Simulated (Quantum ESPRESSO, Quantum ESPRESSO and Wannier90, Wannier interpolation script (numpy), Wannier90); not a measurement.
# Spin Hall response of Tc

Wanted: a Wannier model of Tc with spin–orbit coupling and its spin Hall conductivity.

Main program and level: Quantum ESPRESSO and Wannier90; PBE, plane waves, spinors with spin–orbit coupling; Wannier interpolation.

### 1. The starting structure

Symmetry: P6_3/mmc, No. 194, hexagonal system. Conventional cell: a = 2.740 Å, b = 2.740 Å, c = 4.398 Å, α = 90.00°, β = 90.00°, γ = 120.00°. Nearest to Tc lie 12 Tc at 2.71 to 2.74 Å.

Structure file:

```cif
data_structure
_symmetry_space_group_name_H-M 'P 1'
_symmetry_Int_Tables_number 1
_cell_length_a 2.7400
_cell_length_b 2.7400
_cell_length_c 4.3980
_cell_angle_alpha 90.000
_cell_angle_beta 90.000
_cell_angle_gamma 120.000
_cell_volume 28.59
loop_
_atom_site_label
_atom_site_type_symbol
_atom_site_fract_x
_atom_site_fract_y
_atom_site_fract_z
_atom_site_occupancy
Tc1 Tc 0.33333 0.66667 0.25000 1
Tc2 Tc 0.66667 0.33333 0.75000 1
```

The cell is taken from the Crystallography Open Database. 

### 2. The state with spin–orbit coupling

Without spin–orbit coupling the spin Hall conductivity of a non-magnetic crystal vanishes, so the run uses two-component states. It also sets the energy scale for the windows of the Wannier step.

Contents of scf.in:

```
&control
  calculation = 'scf', prefix = 'w', outdir = './tmp', pseudo_dir = './pseudo'
/
&system
  ibrav = 0, nat = 2, ntyp = 1
  ecutwfc = 71
  occupations = 'smearing', smearing = 'fd', degauss = 0.003675
  nbnd = 55
  noncolin = .true., lspinorb = .true.
/
&electrons
  conv_thr = 1e-09, mixing_beta = 0.4, mixing_mode = 'plain', electron_maxstep = 100
/
CELL_PARAMETERS angstrom
 2.74000000 0.00000000 0.00000000
 -1.37000000 2.37290961 0.00000000
 0.00000000 0.00000000 4.39800000
ATOMIC_SPECIES
 Tc 1.0 Tc.upf
ATOMIC_POSITIONS crystal
 Tc 0.33333333 0.66666667 0.25000000
 Tc 0.66666667 0.33333333 0.75000000
K_POINTS automatic
 9 9 5 0 0 0
```

Command:

```bash
$ OMP_NUM_THREADS=1 mpirun -n 4 pw.x -nk 4 -in scf.in > scf.out
```

The log of the run:

```text
[excerpt: banner, timings and solver notes left out]
Program PWSCF v.7.5 starts
     bravais-lattice index     =            0
     lattice parameter (alat)  =       5.1778  a.u.
     unit-cell volume          =     192.9672 (a.u.)^3
     number of atoms/cell      =            2
     number of atomic types    =            1
     number of electrons       =        30.00
     number of Kohn-Sham states=           55
     kinetic-energy cutoff     =      71.0000  Ry
     charge density cutoff     =     284.0000  Ry
     scf convergence threshold =      1.0E-09
     mixing beta               =       0.4000
     number of iterations used =            8  plain     mixing
     Exchange-correlation= PBE
                           (   1   4   3   4   0   0   0)
     Non magnetic calculation with spin-orbit
     celldm(1)=   5.177850  celldm(2)=   0.000000  celldm(3)=   0.000000
     celldm(4)=   0.000000  celldm(5)=   0.000000  celldm(6)=   0.000000
     crystal axes: (cart. coord. in units of alat)
               a(1) = (   1.000000   0.000000   0.000000 )
               a(2) = (  -0.500000   0.866025   0.000000 )
               a(3) = (   0.000000   0.000000   1.605109 )
     reciprocal axes: (cart. coord. in units 2 pi/alat)
               b(1) = (  1.000000  0.577350 -0.000000 )
               b(2) = (  0.000000  1.154701  0.000000 )
               b(3) = (  0.000000 -0.000000  0.623010 )
     PseudoPot. # 1 for Tc read from file:
     ./pseudo/Tc.upf
     Pseudo is Norm-conserving + core correction, Zval = 15.0
     Generated using ONCVPSP code by D. R. Hamann
     atomic species   valence    mass     pseudopotential
     Tc               15.00     1.00000     Tc( 1.00)
     24 Sym. Ops., with inversion, found (12 have fractional translation)
   Cartesian axes
     site n.     atom                  positions (alat units)
         1        Tc     tau(   1) = (  -0.0000000   0.5773503   0.4012774  )
         2        Tc     tau(   2) = (   0.5000000   0.2886751   1.2038321  )
     number of k points=    36  Fermi-Dirac smearing, width (Ry)=  0.0037
                       cart. coord. in units 2pi/alat
        k(    1) = (   0.0000000   0.0000000   0.0000000), wk =   0.0024691
        k(    2) = (   0.0000000   0.0000000   0.1246021), wk =   0.0049383
        k(    3) = (   0.0000000   0.0000000   0.2492042), wk =   0.0049383
        k(    4) = (   0.0000000   0.1283001   0.0000000), wk =   0.0148148
        k(    5) = (   0.0000000   0.1283001   0.1246021), wk =   0.0296296
        k(    6) = (   0.0000000   0.1283001   0.2492042), wk =   0.0296296
        k(    7) = (   0.0000000   0.2566001   0.0000000), wk =   0.0148148
[... cut ...]
   -15.3843 -15.3843 -15.3395 -15.3395 -15.1611 -15.1611 -15.0915 -15.0915
    17.8566  17.8566  19.2237  19.2237  19.2749  19.2749  19.7376  19.7376
    20.6874  20.6874  20.7749  20.7749  22.5954  22.5954  24.8789  24.8789
    24.9951  24.9951  25.3321  25.3321  30.6330  30.6330  30.6529  30.6529
    30.7121  30.7121  37.2644  37.2644  38.5177  38.5177  38.5760  38.5760
    38.8366  38.8366  38.9080  38.9080  38.9186  38.9186  47.2368
          k = 0.3333 0.5774 0.1246 (  1947 PWs)   bands (ev):
   -43.8806 -43.8806 -43.8806 -43.8806 -18.1582 -18.1582 -18.1498 -18.1498
   -15.4896 -15.4896 -15.3201 -15.3201 -15.1415 -15.1415 -14.9998 -14.9998
    18.1706  18.1706  19.0501  19.0501  19.1061  19.1061  19.7551  19.7551
    20.7524  20.7524  20.7918  20.7918  22.4895  22.4895  24.3638  24.3638
    25.0454  25.0454  25.0993  25.0993  30.9578  30.9578  31.0234  31.0234
    31.6847  31.6847  36.3475  36.3475  36.6308  36.6308  36.7751  36.7751
    39.8632  39.8632  41.0603  41.0603  41.1579  41.1579  46.9040
          k = 0.3333 0.5774 0.2492 (  1950 PWs)   bands (ev):
   -43.8805 -43.8805 -43.8805 -43.8805 -18.1808 -18.1808 -18.1527 -18.1527
   -15.5800 -15.5800 -15.3296 -15.3296 -15.1107 -15.1107 -14.8912 -14.8912
    18.7970  18.7970  18.8496  18.8496  18.9527  18.9527  19.6173  19.6173
    20.8348  20.8348  20.8527  20.8527  22.3813  22.3813  22.9526  22.9526
    25.2098  25.2098  25.2370  25.2370  31.7332  31.7332  31.8276  31.8276
    33.5042  33.5042  35.0268  35.0268  35.0291  35.0291  35.1681  35.1681
    42.2341  42.2341  42.8147  42.8147  42.8639  42.8639  44.9947
     the Fermi energy is    22.7137 ev
!    total energy              =    -339.36827664 Ry
     estimated scf accuracy    <          7.6E-11 Ry
     smearing contrib. (-TS)   =      -0.00100485 Ry
     internal energy E=F+TS    =    -339.36727179 Ry
     The total energy is F=E-TS. E is the sum of the following terms:
     one-electron contribution =     -46.03627229 Ry
     hartree contribution      =      44.42644383 Ry
     xc contribution           =     -54.40348827 Ry
     ewald contribution        =    -283.35395506 Ry
     convergence has been achieved in   8 iterations
     XML data file, charge density, pseudopotentials, collected wavefunctions
     Called by init_run:
     Called by electrons:
     Called by c_bands:
     Called by *egterg:
     Called by h_psi:
                                        0.00s GPU  (     325 calls)
     General routines
     Parallel routines
=------------------------------------------------------------------------------=
   JOB DONE.
=------------------------------------------------------------------------------=
=------------------------------------------------------------------------------=
   JOB DONE.
=------------------------------------------------------------------------------=
```

The job ended after 17 s (4 MPI ranks of Intel Xeon 6975P-C (Granite Rapids), shared host; 65 s of CPU time).

Read from the output:

- Fermi energy: 22.71 eV

The run, held to time reversal, converged; its Fermi energy lies at 22.71 eV on this program's zero.

### 3. States along a path

A path that lies mostly off the mesh serves as the test of the interpolation.

Contents of bands.in:

```
&control
  calculation = 'bands', prefix = 'w', outdir = './tmp', pseudo_dir = './pseudo', verbosity = 'low'
/
&system
  ibrav = 0, nat = 2, ntyp = 1
  ecutwfc = 71
  occupations = 'smearing', smearing = 'fd', degauss = 0.003675
  nbnd = 55
  noncolin = .true., lspinorb = .true.
/
&electrons
  conv_thr = 1e-09, mixing_beta = 0.4, mixing_mode = 'plain', electron_maxstep = 100, diago_full_acc = .true.
/
CELL_PARAMETERS angstrom
 2.74000000 0.00000000 0.00000000
 -1.37000000 2.37290961 0.00000000
 0.00000000 0.00000000 4.39800000
ATOMIC_SPECIES
 Tc 1.0 Tc.upf
ATOMIC_POSITIONS crystal
 Tc 0.33333333 0.66666667 0.25000000
 Tc 0.66666667 0.33333333 0.75000000
K_POINTS crystal_b
6
 0.00000000 0.00000000 0.00000000 10
 0.50000000 0.00000000 0.00000000 10
 0.33333333 0.33333333 0.00000000 10
 0.00000000 0.00000000 0.00000000 10
 0.00000000 0.00000000 0.50000000 10
 0.50000000 0.00000000 0.50000000 10
```

Command:

```bash
$ OMP_NUM_THREADS=1 mpirun -n 4 pw.x -nk 4 -in bands.in > bands.out
```

The log of the run:

```text
[excerpt: banner, timings and solver notes left out]
[banner, memory and clock lines left out]
     bravais-lattice index     =            0
     lattice parameter (alat)  =       5.1778  a.u.
     unit-cell volume          =     192.9672 (a.u.)^3
     number of atoms/cell      =            2
     number of atomic types    =            1
     number of electrons       =        30.00
     number of Kohn-Sham states=           55
     kinetic-energy cutoff     =      71.0000  Ry
     charge density cutoff     =     284.0000  Ry
     Exchange-correlation= PBE
[...]
-43.8982 -43.8982 -43.8982 -43.8982 -18.1563 -18.1563 -18.1563 -18.1563
   -15.4524 -15.4524 -15.4524 -15.4524 -14.8739 -14.8739 -14.8739 -14.8739
    17.3160  17.3160  17.3160  17.3160  18.9295  18.9295  18.9295  18.9295
    22.7600  22.7600  22.7600  22.7600  24.0540  24.0540  24.0540  24.0540
    25.8328  25.8328  25.8328  25.8328  27.0084  27.0084  27.0084  27.0084
    34.0662  34.0662  34.0662  34.0662  39.0863  39.0863  39.0863  39.0863
    40.4001  40.4001  40.4001  40.4001  44.3104  44.3104  44.3104
     XML data file, pseudopotentials, collected wavefunctions
                                        0.00s GPU  (     471 calls)
                                        0.00s GPU  (     471 calls)
```

It took 18 s on 4 MPI ranks.

### 4. Non-self-consistent run

This interface needs every point of a uniform mesh, without symmetry, and many empty states for the outer window.

Contents of nscf.in:

```
&control
  calculation = 'nscf', prefix = 'w', outdir = './tmp', pseudo_dir = './pseudo', verbosity = 'low'
/
&system
  ibrav = 0, nat = 2, ntyp = 1
  ecutwfc = 71
  occupations = 'smearing', smearing = 'fd', degauss = 0.003675
  nbnd = 90
  noncolin = .true., lspinorb = .true.
  nosym = .true., noinv = .true.
/
&electrons
  conv_thr = 1e-09, mixing_beta = 0.4, mixing_mode = 'plain', electron_maxstep = 100, diago_full_acc = .true.
/
CELL_PARAMETERS angstrom
 2.74000000 0.00000000 0.00000000
 -1.37000000 2.37290961 0.00000000
 0.00000000 0.00000000 4.39800000
ATOMIC_SPECIES
 Tc 1.0 Tc.upf
ATOMIC_POSITIONS crystal
 Tc 0.33333333 0.66666667 0.25000000
 Tc 0.66666667 0.33333333 0.75000000
K_POINTS crystal
108
 0.0000000000 0.0000000000 0.0000000000 0.00925926
 0.0000000000 0.0000000000 0.3333333333 0.00925926
 0.0000000000 0.0000000000 0.6666666667 0.00925926
 ... (the rest of the uniform mesh)
```

Command:

```bash
$ OMP_NUM_THREADS=1 mpirun -n 4 pw.x -nk 4 -in nscf.in > nscf.out
```

The log of the run:

```text
[excerpt: banner, timings and solver notes left out]
[banner, memory and clock lines left out]
     bravais-lattice index     =            0
     lattice parameter (alat)  =       5.1778  a.u.
     unit-cell volume          =     192.9672 (a.u.)^3
     number of atoms/cell      =            2
     number of atomic types    =            1
     number of electrons       =        30.00
     number of Kohn-Sham states=           90
     kinetic-energy cutoff     =      71.0000  Ry
     charge density cutoff     =     284.0000  Ry
[...]
Dense  grid:    15597 G-vectors     FFT dimensions: (  27,  27,  45)
     The potential is recalculated from file :
     ./tmp/w.save/charge-density
     Starting wfcs are   40 randomized atomic wfcs +   50 random wfcs
     Band Structure Calculation
     End of band structure calculation
     Number of k-points >= 100: set verbosity='high' to print the bands.
     the Fermi energy is    22.6256 ev
     (compare with:    22.7137 eV, computed in scf)
     XML data file, pseudopotentials, collected wavefunctions
                                        0.00s GPU  (     988 calls)
                                        0.00s GPU  (     988 calls)
```

The job ended after 72 s (4 MPI ranks).

### 5. Overlaps, projections and spin matrices

Overlaps between neighbouring points give spreads and the position operator; the spin matrices serve the spin current.

Contents of pw2wan.in:

```
&inputpp
  outdir = './tmp', prefix = 'w', seedname = 'w'
  write_mmn = .true., write_amn = .true., write_spn = .true., spn_formatted = .true.
/
```

Command:

```bash
$ OMP_NUM_THREADS=1 mpirun -n 4 pw2wannier90.x -in pw2wan.in > pw2wannier90.out
```

The log of the run:

```text
[excerpt: banner, timings and solver notes left out]
[banner, memory and clock lines left out]
     Reading nscf_save data
     ./tmp/w.save/
     IMPORTANT: XC functional enforced from input :
     Exchange-correlation= PBE
                           (   1   4   3   4   0   0   0)
     Any further DFT definition will be discarded
     Please, verify this is what you really want
     Reading collected, re-writing distributed wavefunctions
      Spin CASE ( non-collinear )
  Wannier mode is: standalone
  -----------------
  *** Reading nnkp
  -----------------
[...]
-0.000005    0.577353    0.401277  1  1  1    1.000000
[... cut ...]
  *** Compute  A projections
  Number of local k points =      108
  AMN calculated
  ---------------
  *** Compute  M
  ---------------
  Number of local k points =      108
  MMN calculated
  ------------------
  *** Compute  Spin
  ------------------
  Number of local k points =      108
  SPIN calculated
  *** Orbital terms are not computed
  *** SHC terms are not computed
  ----------------
  *** Write bands
  ----------------
  *** Plot info is not printed
  *** Parity info is not printed
  ------------
  *** Stop pp
  ------------
     Internal routines:
     Internal routines:
```

The job ended after 20 s (4 MPI ranks).

### 6. Wannier90

The subspace is chosen for smoothness across the zone with the frozen states kept; with no localisation steps the functions are the projections of the trial orbitals on that subspace.

Contents of w.win:

```
num_wann = 36
num_bands = 74
exclude_bands = 1-16
dis_win_max = 66.72
dis_froz_max = 25.71
dis_num_iter = 40
dis_conv_tol = 1e-7
dis_mix_ratio = 0.8
num_iter = 0
conv_tol = 1e-6
conv_window = 4
num_print_cycles = 50
guiding_centres = true
spinors = true
spn_formatted = true
write_u_matrices = true
begin projections
f=0.333333,0.666667,0.250000:s;p;d
f=0.666667,0.333333,0.750000:s;p;d
end projections
begin unit_cell_cart
ang
 2.74000000 0.00000000 0.00000000
 -1.37000000 2.37290961 0.00000000
 0.00000000 0.00000000 4.39800000
end unit_cell_cart
begin atoms_frac
Tc 0.33333333 0.66666667 0.25000000
Tc 0.66666667 0.33333333 0.75000000
end atoms_frac
mp_grid = 6 6 3
begin kpoints
 0.0000000000 0.0000000000 0.0000000000
 0.0000000000 0.0000000000 0.3333333333
 0.0000000000 0.0000000000 0.6666666667
 ... (the rest of the uniform mesh)
end kpoints
```

Command:

```bash
$ OMP_NUM_THREADS=1 mpirun -n 4 wannier90.x w > wannier90.out
```

The log of the run:

```text
[excerpt: banners, tables of k-points and intermediate centres left out]
                                    SYSTEM
                                    ------
                              Lattice Vectors (Ang)
                    a_1     2.740000   0.000000   0.000000
                    a_2    -1.370000   2.372910   0.000000
                    a_3     0.000000   0.000000   4.398000
                   Unit Cell Volume:      28.59479  (Ang^3)
                        Reciprocal-Space Vectors (Ang^-1)
                    b_1     2.293133   1.323941  -0.000000
                    b_2     0.000000   2.647882   0.000000
                    b_3     0.000000  -0.000000   1.428646
 *----------------------------------------------------------------------------*
 |   Site       Fractional Coordinate          Cartesian Coordinate (Ang)     |
 +----------------------------------------------------------------------------+
 | tc   1   0.33333   0.66667   0.25000   |   -0.00000   1.58194   1.09950    |
 | tc   2   0.66667   0.33333   0.75000   |    1.37000   0.79097   3.29850    |
 *----------------------------------------------------------------------------*
                                ------------
                                K-POINT GRID
[... cut ...]
  WF centre and spread   18  (  0.000005,  1.579603,  1.099500 )     0.86512045
  WF centre and spread   19  (  1.369991,  0.790975,  3.298500 )     2.15593446
  WF centre and spread   20  (  1.369991,  0.790975,  3.298500 )     2.15593446
  WF centre and spread   21  (  1.370006,  0.790967,  3.298500 )     2.24454137
  WF centre and spread   22  (  1.370006,  0.790967,  3.298500 )     2.24454137
  WF centre and spread   23  (  1.370003,  0.739235,  3.298500 )     2.24899219
  WF centre and spread   24  (  1.370003,  0.739235,  3.298500 )     2.24899219
  WF centre and spread   25  (  1.370000,  0.846369,  3.298500 )     2.24962588
  WF centre and spread   26  (  1.370000,  0.846369,  3.298500 )     2.24962588
  WF centre and spread   27  (  1.370000,  0.790970,  3.298500 )     0.84211756
  WF centre and spread   28  (  1.370000,  0.790970,  3.298500 )     0.84211756
  WF centre and spread   29  (  1.369994,  0.769909,  3.298500 )     0.87150483
  WF centre and spread   30  (  1.369994,  0.769909,  3.298500 )     0.87150483
  WF centre and spread   31  (  1.370000,  0.812311,  3.298500 )     0.87150720
  WF centre and spread   32  (  1.370000,  0.812311,  3.298500 )     0.87150720
  WF centre and spread   33  (  1.369997,  0.788629,  3.298500 )     0.86512096
  WF centre and spread   34  (  1.369997,  0.788629,  3.298500 )     0.86512096
  WF centre and spread   35  (  1.369995,  0.793306,  3.298500 )     0.86512045
  WF centre and spread   36  (  1.369995,  0.793306,  3.298500 )     0.86512045
  Sum of centres and spreads ( 24.660000, 42.712373, 79.164000 )    52.85785975
         Spreads (Ang^2)       Omega I      =    30.835221501
        ================       Omega D      =     0.058024706
                               Omega OD     =    21.964613513
    Final Spread (Ang^2)       Omega Total  =    52.857859719
 Writing checkpoint file w.chk... done
 *---------------------------------------------------------------------------*
 |                               PLOTTING                                    |
 *---------------------------------------------------------------------------*
 *===========================================================================*
 *===========================================================================*
 All done: wannier90 exiting
```

Wannier90's subspace iteration was stopped at its cap, which is common practice; the check of the interpolation is the first test of the model.

Numbers from this step:

| Item | Value |
| --- | --- |
| gauge-invariant spread | 30.84 Å² |
| diagonal spread | 0.05802 Å² |
| off-diagonal spread | 21.96 Å² |
| total spread | 52.86 Å² |

(Continued in part 2 of 2.)

[Logs and program files are shortened in this print: banners, set-up blocks, solver, clock and traceback lines can be left out without a mark of their own.]

[Logs are printed without paths, hosts, clocks, repeated set-up lines and the standing remarks that a program may print on its own settings, such as how far it seeks lower states.]

[Hosts, paths, dates, database ids (printed as entryN), source tags and the programs' standing remarks are cut or masked in the printed files.]

[Where a cell is said to come from a database of computed structures, the database is the Materials Project.]

[Lattice constants of own cells that a recipe calls measured were typed without a cited source.]
